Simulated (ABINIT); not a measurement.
SnS2 (I-42d), treated twice.

```xyz
6
Lattice="-2.9632 2.9632 4.9111 2.9632 -2.9632 4.9111 2.9632 2.9632 -4.9111" Properties=species:S:1:pos:R:3 pbc="T T T"
Sn    0.0000    2.9632    2.4556
Sn    0.0000    0.0000    0.0000
S     1.5128    1.4816    6.1389
S     4.4449    1.4504   -1.2278
S     1.4504    1.4816    1.2278
S    -1.4816    1.5128    3.6833
```

The cell and positions are those that the Materials Project relaxed with its own functionals (PBE, PBE+U or r2SCAN), kept fixed. This is not the form that SnS2 usually takes at ambient conditions.

The first (ABINIT, G0W0 on PBEsol, norm-conserving files, 2×2×2 mesh, 111 bands, screening to 50.3 eV, Godby-Needs plasmon pole) moved the gap on the mesh from 1.85 eV to 3.07 eV.

Q: What gap does the second give (ABINIT, G0W0 on PBEsol, norm-conserving files, 2×2×2 mesh, 459 bands, screening to 157 eV, Godby-Needs plasmon pole)?

3.09 eV, that is +0.03 eV from the first. More bands and a higher cutoff deepen the correlation part, unequally for the two edges.

The 2×2×2 mesh is coarse for this cell, which bears on the long-range parts of exchange and screening.

The many-body steps are scalar-relativistic: spin-orbit coupling is not in them.

Measured cost of this study's runs, whether or not they are used above (ABINIT, PBEsol, SnS2, 6 atoms, cutoff 38 Ha), all on 4 MPI ranks of Arm Neoverse V1, shared host:

| run | k-mesh | bands | screening cutoff | frequencies | wall time |
| --- | --- | --- | --- | --- | --- |
| SCF | 4×4×4 | – | – | – | 2.3 min |
| states at fixed density | 2×2×2 | 715 | – | – | 20 min |
| screening | 2×2×2 | 111 | 1.9 Ha | plasmon pole | 2.3 min |
| G0W0 self-energy | 2×2×2 | 111 | 1.9 Ha | plasmon pole | 61 s |
| screening | 2×2×2 | 459 | 5.8 Ha | plasmon pole | 13 min |
| G0W0 self-energy | 2×2×2 | 459 | 5.8 Ha | plasmon pole | 5.7 min |

Each time is that of one step. Some steps read the files of earlier runs, which need not all be listed here.

[Paths, hosts, dates, memory and timing lines, banners, echoed tables and standing remarks are left out of the program output.]

[Logs are printed without paths, hosts, clocks, repeated set-up lines and the standing remarks that a program may print on its own settings, such as how far it seeks lower states.]

[Runs of the session that timed out or met a known fault of the program may be left out.]

[Hosts, paths, dates, database ids (printed as entryN), source tags and the programs' standing remarks are cut or masked in the printed files.]

[G0W0 gaps are taken among the corrected bands and points alone; a level outside them can change the order at an edge.]

[Where the unnamed code stands beside ABINIT at settings called matched, ABINIT's density can come from a denser mesh and the files from another edition; pairs whose starting gaps differed by over 0.03 eV were left out, so agreement reads better than it is.]
